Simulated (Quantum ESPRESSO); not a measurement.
# Tuning a hybrid functional on GaAs, part 2 of 3

How does the gap of GaAs depend on the share of exact exchange in a hybrid functional?

Quantum ESPRESSO 7.5; DFT PBE, scalar-relativistic, plane waves, PseudoDojo norm-conserving pseudopotentials, table sr-pbe-0.4.1-standard (the session's first sound run).

So far, gap on the ground-state mesh (eV): step 2 (ground state) 0.517.

## 3. Hybrid run, α = 0.01

A share α of the semilocal exchange (in the screened form, of its short-range part) is replaced by exact exchange; cell, mesh and files are the same in all hybrid runs, which are listed by α.

This step: DFT PBE0-type hybrid, scalar-relativistic, plane waves, PseudoDojo norm-conserving pseudopotentials, table sr-pbe-0.4.1-standard (Quantum ESPRESSO 7.5).

Input file scf.in:

```
&control
   calculation = 'scf'
   prefix = 'x'
   outdir = './tmp'
   pseudo_dir = './pseudo'
   tprnfor = .false.
   tstress = .false.
/
&system
   ibrav = 0
   nat = 2
   ntyp = 2
   ecutwfc = 84.0
   input_dft = 'pbe0'
   occupations = 'fixed'
   nbnd = 16
   nqx1 = 6
   nqx2 = 6
   nqx3 = 6
   ecutfock = 126
   exx_fraction = 0.01
/
&electrons
   conv_thr = 1.0d-08
   mixing_beta = 0.7
   electron_maxstep = 100
/
ATOMIC_SPECIES
 Ga     69.7230  Ga.upf
 As     74.9216  As.upf
CELL_PARAMETERS angstrom
     0.000000000    2.826850000    2.826850000
     2.826850000    0.000000000    2.826850000
     2.826850000    2.826850000    0.000000000
ATOMIC_POSITIONS crystal
 Ga     0.000000000   0.000000000   0.000000000
 As     0.750000000   0.750000000   0.750000000
K_POINTS automatic
 6 6 6 0 0 0
```

The run is started by

```bash
> OMP_NUM_THREADS=1 mpirun -n 4 pw.x -nk 4 -in scf.in > scf.out
```

What it wrote:

```text
[banner, memory and clock lines left out]
Program PWSCF v.7.5

     IMPORTANT: XC functional enforced from input :
     Exchange-correlation= PBE0
                           (   6   4   8   4   0   0   0)
     EXX-fraction              =        0.25
     Any further DFT definition will be discarded
     Please, verify this is what you really want

     EXX fraction changed:   0.01
     Message from routine setup :
     BEWARE: nonlinear core correction is not consistent with hybrid XC
     Message from routine setup:
     using ibrav=0 with symmetry is DISCOURAGED, use correct ibrav instead

     EXX: q-point mesh:     6    6    6
     EXX: setup a grid of 216 q-points centered on each k-point
     (set verbosity='high' to see the list)

     G-vector sticks info

     bravais-lattice index     =            0
     lattice parameter (alat)  =       7.5547  a.u.
     unit-cell volume          =     304.8842 (a.u.)^3
     number of atoms/cell      =            2
     number of atomic types    =            2
     number of electrons       =        28.00
     number of Kohn-Sham states=           16
     kinetic-energy cutoff     =      84.0000  Ry
     charge density cutoff     =     336.0000  Ry
     cutoff for Fock operator  =     126.0000  Ry
     scf convergence threshold =      1.0E-08
     mixing beta               =       0.7000
     number of iterations used =            8  plain     mixing
     Exchange-correlation= PBE0
                           (   6   4   8   4   0   0   0)
     EXX-fraction              =        0.01

     celldm(1)=   7.554690  celldm(2)=   0.000000  celldm(3)=   0.000000
     celldm(4)=   0.000000  celldm(5)=   0.000000  celldm(6)=   0.000000

     crystal axes: (cart. coord. in units of alat)
               a(1) = (   0.000000   0.707107   0.707107 )
               a(2) = (   0.707107   0.000000   0.707107 )
               a(3) = (   0.707107   0.707107   0.000000 )

     reciprocal axes: (cart. coord. in units 2 pi/alat)
               b(1) = ( -0.707107  0.707107  0.707107 )
               b(2) = (  0.707107 -0.707107  0.707107 )
               b(3) = (  0.707107  0.707107 -0.707107 )

     PseudoPot. # 1 for Ga read from file:
     ./pseudo/Ga.upf
     Pseudo is Norm-conserving + core correction, Zval = 13.0
     Using radial grid of 1902 points,  6 beta functions with:
                l(1) =   0
                l(2) =   0
                l(3) =   1
                l(4) =   1
                l(5) =   2
                l(6) =   2

     PseudoPot. # 2 for As read from file:
     ./pseudo/As.upf
     Pseudo is Norm-conserving + core correction, Zval = 15.0
     Using radial grid of 1358 points,  6 beta functions with:
                l(1) =   0
                l(2) =   0
                l(3) =   1
                l(4) =   1
                l(5) =   2
                l(6) =   2

     atomic species   valence    mass     pseudopotential
     Ga               13.00    69.72300     Ga( 1.00)
     As               15.00    74.92160     As( 1.00)

     24 Sym. Ops. (no inversion) found

   Cartesian axes

     site n.     atom                  positions (alat units)
         1        Ga     tau(   1) = (   0.0000000   0.0000000   0.0000000  )
         2        As     tau(   2) = (   1.0606602   1.0606602   1.0606602  )

     number of k points=    16
                       cart. coord. in units 2pi/alat
        k(    1) = (   0.0000000   0.0000000   0.0000000), wk =   0.0092593
        k(    2) = (   0.1178511   0.1178511  -0.1178511), wk =   0.0740741
        k(    3) = (   0.2357023   0.2357023  -0.2357023), wk =   0.0740741
        k(    4) = (  -0.3535534  -0.3535534   0.3535534), wk =   0.0370370
        k(    5) = (   0.2357023   0.0000000  -0.0000000), wk =   0.0555556
        k(    6) = (   0.3535534   0.1178511  -0.1178511), wk =   0.2222222
        k(    7) = (  -0.2357023  -0.4714045   0.4714045), wk =   0.2222222
        k(    8) = (  -0.1178511  -0.3535534   0.3535534), wk =   0.2222222
        k(    9) = (   0.0000000  -0.2357023   0.2357023), wk =   0.1111111
        k(   10) = (   0.4714045   0.0000000  -0.0000000), wk =   0.0555556
        k(   11) = (  -0.1178511  -0.5892557   0.5892557), wk =   0.2222222
        k(   12) = (  -0.0000000  -0.4714045   0.4714045), wk =   0.1111111
        k(   13) = (  -0.7071068   0.0000000   0.0000000), wk =   0.0277778
        k(   14) = (  -0.2357023  -0.4714045   0.7071068), wk =   0.2222222
        k(   15) = (  -0.1178511  -0.3535534   0.5892557), wk =   0.2222222
        k(   16) = (  -0.7071068   0.2357023   0.0000000), wk =   0.1111111

     Dense  grid:    31775 G-vectors     FFT dimensions: (  45,  45,  45)

     EXX: ACE will be initialized later

     Initial potential from superposition of free atoms

     starting charge      27.9971, renormalised to      28.0000
     Starting wfcs are   18 randomized atomic wfcs

     per-process dynamical memory:    27.7 Mb

     Self-consistent Calculation

     iteration #  1     ecut=    84.00 Ry     beta= 0.70
     Davidson diagonalization with overlap
     ethr =  1.00E-02,  avg # of iterations =  3.4

     Threshold (ethr) on eigenvalues was too large:
     Diagonalizing with lowered threshold

     Davidson diagonalization with overlap
     ethr =  1.73E-04,  avg # of iterations =  2.6

     total energy              =    -365.11731604 Ry
     estimated scf accuracy    <       0.04901623 Ry

     iteration #  2     ecut=    84.00 Ry     beta= 0.70
     Davidson diagonalization with overlap
     ethr =  1.75E-04,  avg # of iterations =  2.4

     total energy              =    -365.12573031 Ry
     estimated scf accuracy    <       0.00792597 Ry

     iteration #  3     ecut=    84.00 Ry     beta= 0.70
     Davidson diagonalization with overlap
     ethr =  2.83E-05,  avg # of iterations =  2.3

     total energy              =    -365.12745655 Ry
     estimated scf accuracy    <       0.00038691 Ry

     iteration #  4     ecut=    84.00 Ry     beta= 0.70
     Davidson diagonalization with overlap
     ethr =  1.38E-06,  avg # of iterations =  3.6

     total energy              =    -365.12749492 Ry
     estimated scf accuracy    <       0.00001678 Ry

     iteration #  5     ecut=    84.00 Ry     beta= 0.70
     Davidson diagonalization with overlap
     ethr =  5.99E-08,  avg # of iterations =  2.8

     total energy              =    -365.12750006 Ry
     estimated scf accuracy    <       0.00000060 Ry

     iteration #  6     ecut=    84.00 Ry     beta= 0.70
     Davidson diagonalization with overlap
     ethr =  2.13E-09,  avg # of iterations =  2.9

     total energy              =    -365.12750017 Ry
[...]
-26.3974 -26.3964 -26.3963 -26.3878 -26.3873  -6.0806  -5.9952  -5.9928
    -5.9468  -5.9332  -2.8233   4.0704   6.9499   7.2402  11.3102  12.5910

          k =-0.2357-0.4714 0.4714 (  3970 PWs)   bands (ev):

   -26.3970 -26.3963 -26.3961 -26.3876 -26.3873  -6.0994  -5.9923  -5.9883
    -5.9423  -5.9335  -2.0273   2.4214   6.1745   7.1701  11.1359  13.2779

          k =-0.1179-0.3536 0.3536 (  3961 PWs)   bands (ev):

   -26.3968 -26.3964 -26.3963 -26.3875 -26.3875  -6.0927  -5.9936  -5.9922
    -5.9390  -5.9374  -2.2528   2.8381   5.9766   7.6079  11.2763  13.5470

          k = 0.0000-0.2357 0.2357 (  3949 PWs)   bands (ev):

[...]
k = 0.4714 0.0000-0.0000 (  3980 PWs)   bands (ev):

[...]
k =-0.1179-0.5893 0.5893 (  3984 PWs)   bands (ev):

[...]
k =-0.0000-0.4714 0.4714 (  3977 PWs)   bands (ev):

[...]
k =-0.7071 0.0000 0.0000 (  3984 PWs)   bands (ev):

[...]
k =-0.2357-0.4714 0.7071 (  3951 PWs)   bands (ev):

[...]
k =-0.1179-0.3536 0.5893 (  3962 PWs)   bands (ev):

[...]
k =-0.7071 0.2357 0.0000 (  3980 PWs)   bands (ev):

[...]
highest occupied, lowest unoccupied level (ev):     8.8078    9.3214

!    total energy              =    -365.12750020 Ry
     estimated scf accuracy    <          1.3E-09 Ry

     convergence has been achieved in   7 iterations

     Using ACE for calculation of exact exchange

     EXX grid:     7391 G-vectors     FFT dimensions: (  27,  27,  27)
     ACE projected onto    16 (nbndproj) and applied to    16 (nbnd) bands

     EXX: now go back to refine exchange calculation

     per-process dynamical memory:  1149.5 Mb

     Self-consistent Calculation

     iteration #  1     ecut=    84.00 Ry     beta= 0.70
     Davidson diagonalization with overlap
     ethr =  2.44E-10,  avg # of iterations =  8.1

     total energy              =    -364.58519637 Ry
     estimated scf accuracy    <       0.00005446 Ry

     iteration #  2     ecut=    84.00 Ry     beta= 0.70
     Davidson diagonalization with overlap
     ethr =  1.94E-07,  avg # of iterations =  2.0

     total energy              =    -364.58521110 Ry
     estimated scf accuracy    <       0.00000342 Ry

     iteration #  3     ecut=    84.00 Ry     beta= 0.70
     Davidson diagonalization with overlap
     ethr =  1.22E-08,  avg # of iterations =  2.0

     total energy              =    -364.58521175 Ry
     estimated scf accuracy    <       0.00000006 Ry

     iteration #  4     ecut=    84.00 Ry     beta= 0.70
     Davidson diagonalization with overlap
     ethr =  2.29E-10,  avg # of iterations =  3.1

     End of self-consistent calculation

          k = 0.0000 0.0000 0.0000 (  3839 PWs)   bands (ev):

[...]
k = 0.1179 0.1179-0.1179 (  3939 PWs)   bands (ev):

[...]
k = 0.2357 0.2357-0.2357 (  3933 PWs)   bands (ev):

[...]
k =-0.3536-0.3536 0.3536 (  3996 PWs)   bands (ev):

[...]
k = 0.2357 0.0000-0.0000 (  3947 PWs)   bands (ev):

[...]
k = 0.3536 0.1179-0.1179 (  3955 PWs)   bands (ev):

[...]
k =-0.2357-0.4714 0.4714 (  3970 PWs)   bands (ev):

[...]
k =-0.1179-0.3536 0.3536 (  3961 PWs)   bands (ev):

[...]
k = 0.0000-0.2357 0.2357 (  3949 PWs)   bands (ev):

[...]
k = 0.4714 0.0000-0.0000 (  3980 PWs)   bands (ev):

[...]
k =-0.1179-0.5893 0.5893 (  3984 PWs)   bands (ev):

[...]
k =-0.0000-0.4714 0.4714 (  3977 PWs)   bands (ev):

[...]
k =-0.7071 0.0000 0.0000 (  3984 PWs)   bands (ev):

[...]
k =-0.2357-0.4714 0.7071 (  3951 PWs)   bands (ev):

[...]
k =-0.1179-0.3536 0.5893 (  3962 PWs)   bands (ev):

[...]
k =-0.7071 0.2357 0.0000 (  3980 PWs)   bands (ev):

[...]
highest occupied, lowest unoccupied level (ev):     8.7758    9.3365

!    total energy              =    -364.58521178 Ry
     estimated scf accuracy    <          3.0E-09 Ry

     convergence has been achieved in   4 iterations

     Using ACE for calculation of exact exchange
     ACE projected onto    16 (nbndproj) and applied to    16 (nbnd) bands

     total energy              =    -364.58521197 Ry
     Harris-Foulkes estimate   =    -364.58521198 Ry
     est. exchange err (dexx)  =       0.00000020 Ry
     - averaged Fock potential =       0.61154801 Ry
     + Fock energy (ACE)       =      -0.30574358 Ry

     EXX: now go back to refine exchange calculation

     per-process dynamical memory:  1146.0 Mb

     Self-consistent Calculation

     iteration #  1     ecut=    84.00 Ry     beta= 0.70
     Davidson diagonalization with overlap
     ethr =  2.29E-10,  avg # of iterations =  1.5

     Threshold (ethr) on eigenvalues was too large:
     Diagonalizing with lowered threshold

     Davidson diagonalization with overlap
     ethr =  3.35E-12,  avg # of iterations =  2.9

     End of self-consistent calculation

          k = 0.0000 0.0000 0.0000 (  3839 PWs)   bands (ev):

[...]
k = 0.1179 0.1179-0.1179 (  3939 PWs)   bands (ev):

[...]
k = 0.2357 0.2357-0.2357 (  3933 PWs)   bands (ev):

[...]
k =-0.3536-0.3536 0.3536 (  3996 PWs)   bands (ev):

[...]
k = 0.2357 0.0000-0.0000 (  3947 PWs)   bands (ev):

[...]
k = 0.3536 0.1179-0.1179 (  3955 PWs)   bands (ev):

[...]
k =-0.2357-0.4714 0.4714 (  3970 PWs)   bands (ev):

[...]
k =-0.1179-0.3536 0.3536 (  3961 PWs)   bands (ev):

[...]
k = 0.0000-0.2357 0.2357 (  3949 PWs)   bands (ev):

[...]
k = 0.4714 0.0000-0.0000 (  3980 PWs)   bands (ev):

[...]
k =-0.1179-0.5893 0.5893 (  3984 PWs)   bands (ev):

[...]
k =-0.0000-0.4714 0.4714 (  3977 PWs)   bands (ev):

[...]
k =-0.7071 0.0000 0.0000 (  3984 PWs)   bands (ev):

   -26.4462 -26.4436 -26.4436 -26.4362 -26.4347  -6.1894  -6.0268  -6.0268
    -6.0246  -5.9861  -1.4952   1.9292   6.0861   6.0861  10.2972  10.4919

          k =-0.2357-0.4714 0.7071 (  3951 PWs)   bands (ev):

   -26.4455 -26.4444 -26.4440 -26.4358 -26.4352  -6.1635  -6.0490  -6.0425
    -6.0089  -5.9927  -2.1911   2.9497   5.5547   6.7187  12.2696  12.6993

          k =-0.1179-0.3536 0.5893 (  3962 PWs)   bands (ev):

   -26.4451 -26.4447 -26.4438 -26.4357 -26.4352  -6.1712  -6.0483  -6.0376
    -6.0063  -5.9952  -1.6852   2.2555   5.1047   6.3098  12.4433  13.2015

          k =-0.7071 0.2357 0.0000 (  3980 PWs)   bands (ev):

   -26.4456 -26.4442 -26.4436 -26.4359 -26.4350  -6.1801  -6.0400  -6.0317
    -6.0130  -5.9918  -1.4519   2.0652   5.4184   5.5625  12.1131  12.2917

     highest occupied, lowest unoccupied level (ev):     8.7756    9.3365

!    total energy              =    -364.58521198 Ry
     estimated scf accuracy    <          1.2E-09 Ry

     convergence has been achieved in   1 iterations

     Using ACE for calculation of exact exchange
     ACE projected onto    16 (nbndproj) and applied to    16 (nbnd) bands

!!   total energy              =    -364.58521198 Ry
     Harris-Foulkes estimate   =    -364.58521198 Ry
     est. exchange err (dexx)  =          2.4E-11 Ry
     - averaged Fock potential =       0.61148741 Ry
     + Fock energy (ACE)       =      -0.30574383 Ry

     EXX self-consistency reached

     XML data file, charge density, pseudopotentials, collected wavefunctions
```

The job ended after 7.7 min (4 MPI ranks of Arm Neoverse V1, shared host; peak memory 1.1 GiB; 31 min of CPU time).

This step gave:

| Quantity | Value |
| --- | --- |
| free energy | -4960.4345 eV |
| energy per atom | -2480.2173 eV |
| gap on the mesh of this run | 0.5609 eV |

At α = 0.01 the gap is 0.561 eV.

## 4. Hybrid run, α = 0.05

Against step 3, at the same geometry, the exact exchange changes.

scf.in, as its differences from that of step 3:

```diff
@@ -20,3 +20,3 @@
    ecutfock = 126
-   exx_fraction = 0.01
+   exx_fraction = 0.05
 /
```

What it wrote:

```text
[banner, memory and clock lines left out]
Program PWSCF v.7.5

     IMPORTANT: XC functional enforced from input :
     Exchange-correlation= PBE0
                           (   6   4   8   4   0   0   0)
     EXX-fraction              =        0.25
     Any further DFT definition will be discarded
     Please, verify this is what you really want

     EXX fraction changed:   0.05
     Message from routine setup :
     BEWARE: nonlinear core correction is not consistent with hybrid XC
[...]
estimated scf accuracy    <          2.7E-10 Ry

     convergence has been achieved in   1 iterations

     Using ACE for calculation of exact exchange
     ACE projected onto    16 (nbndproj) and applied to    16 (nbnd) bands

!!   total energy              =    -362.41709388 Ry
     Harris-Foulkes estimate   =    -362.41709388 Ry
     est. exchange err (dexx)  =          6.0E-10 Ry
     - averaged Fock potential =       3.05499275 Ry
     + Fock energy (ACE)       =      -1.52749654 Ry

     EXX self-consistency reached

     XML data file, charge density, pseudopotentials, collected wavefunctions
```

The job ended after 10 min (4 MPI ranks; peak memory 1.1 GiB; 40 min of CPU time).

At α = 0.05 the gap is 0.753 eV, +192 meV from α = 0.01.

## 5. Hybrid run, α = 0.1

The geometry of step 4 again, with the exact exchange changed.

scf.in, as its differences from that of step 4:

```diff
@@ -20,3 +20,3 @@
    ecutfock = 126
-   exx_fraction = 0.05
+   exx_fraction = 0.1
 /
```

What it wrote:

```text
[banner, memory and clock lines left out]
Program PWSCF v.7.5

     IMPORTANT: XC functional enforced from input :
     Exchange-correlation= PBE0
                           (   6   4   8   4   0   0   0)
     EXX-fraction              =        0.25
     Any further DFT definition will be discarded
     Please, verify this is what you really want

     EXX fraction changed:   0.10
     Message from routine setup :
     BEWARE: nonlinear core correction is not consistent with hybrid XC
[...]
estimated scf accuracy    <          2.7E-10 Ry

     convergence has been achieved in   1 iterations

     Using ACE for calculation of exact exchange
     ACE projected onto    16 (nbndproj) and applied to    16 (nbnd) bands

!!   total energy              =    -359.70927929 Ry
     Harris-Foulkes estimate   =    -359.70927929 Ry
     est. exchange err (dexx)  =          7.9E-10 Ry
     - averaged Fock potential =       6.10385583 Ry
     + Fock energy (ACE)       =      -3.05192793 Ry

     EXX self-consistency reached

     XML data file, charge density, pseudopotentials, collected wavefunctions
```

Run time: 13 min. Hardware: 4 MPI ranks; peak memory 1.1 GiB.

At α = 0.1 the gap is 1.002 eV, +249 meV from α = 0.05.

## 6. Hybrid run, α = 0.15

Against step 5, at the same geometry, the exact exchange changes.

scf.in, as its differences from that of step 5:

```diff
@@ -20,3 +20,3 @@
    ecutfock = 126
-   exx_fraction = 0.1
+   exx_fraction = 0.15
 /
```

What it wrote:

```text
[banner, memory and clock lines left out]
Program PWSCF v.7.5

     IMPORTANT: XC functional enforced from input :
     Exchange-correlation= PBE0
                           (   6   4   8   4   0   0   0)
     EXX-fraction              =        0.25
     Any further DFT definition will be discarded
     Please, verify this is what you really want

     EXX fraction changed:   0.15
     Message from routine setup :
     BEWARE: nonlinear core correction is not consistent with hybrid XC
[...]
estimated scf accuracy    <          6.4E-09 Ry

     convergence has been achieved in   1 iterations

     Using ACE for calculation of exact exchange
     ACE projected onto    16 (nbndproj) and applied to    16 (nbnd) bands

!!   total energy              =    -357.00406453 Ry
     Harris-Foulkes estimate   =    -357.00406453 Ry
     est. exchange err (dexx)  =          7.2E-09 Ry
     - averaged Fock potential =       9.14654996 Ry
     + Fock energy (ACE)       =      -4.57327837 Ry

     EXX self-consistency reached

     XML data file, charge density, pseudopotentials, collected wavefunctions
```

It took 13 min on 4 MPI ranks; peak memory 1.1 GiB.

At α = 0.15 the gap is 1.260 eV, +258 meV from α = 0.1.

## 7. Hybrid run, α = 0.2

The geometry of step 6 again, with the exact exchange changed.

scf.in, as its differences from that of step 6:

```diff
@@ -20,3 +20,3 @@
    ecutfock = 126
-   exx_fraction = 0.15
+   exx_fraction = 0.2
 /
```

What it wrote:

```text
[banner, memory and clock lines left out]
Program PWSCF v.7.5

     IMPORTANT: XC functional enforced from input :
     Exchange-correlation= PBE0
                           (   6   4   8   4   0   0   0)
     EXX-fraction              =        0.25
     Any further DFT definition will be discarded
     Please, verify this is what you really want

     EXX fraction changed:   0.20
     Message from routine setup :
     BEWARE: nonlinear core correction is not consistent with hybrid XC
[...]
estimated scf accuracy    <          5.8E-10 Ry

     convergence has been achieved in   1 iterations

     Using ACE for calculation of exact exchange
     ACE projected onto    16 (nbndproj) and applied to    16 (nbnd) bands

!!   total energy              =    -354.30145802 Ry
     Harris-Foulkes estimate   =    -354.30145802 Ry
     est. exchange err (dexx)  =          4.5E-09 Ry
     - averaged Fock potential =      12.18306049 Ry
     + Fock energy (ACE)       =      -6.09153364 Ry

     EXX self-consistency reached

     XML data file, charge density, pseudopotentials, collected wavefunctions
```

Wall time 15 min (4 MPI ranks); peak memory 1.1 GiB; 61 min of CPU time.

At α = 0.2 the gap is 1.526 eV, +266 meV from α = 0.15.

[end of part 2 of 3]

[Launcher and loader lines and one remark on files are left out of these logs.]

[Logs are printed without paths, hosts, clocks, repeated set-up lines and the standing remarks that a program may print on its own settings, such as how far it seeks lower states.]

[Hosts, paths, dates, database ids (printed as entryN), source tags and the programs' standing remarks are cut or masked in the printed files.]
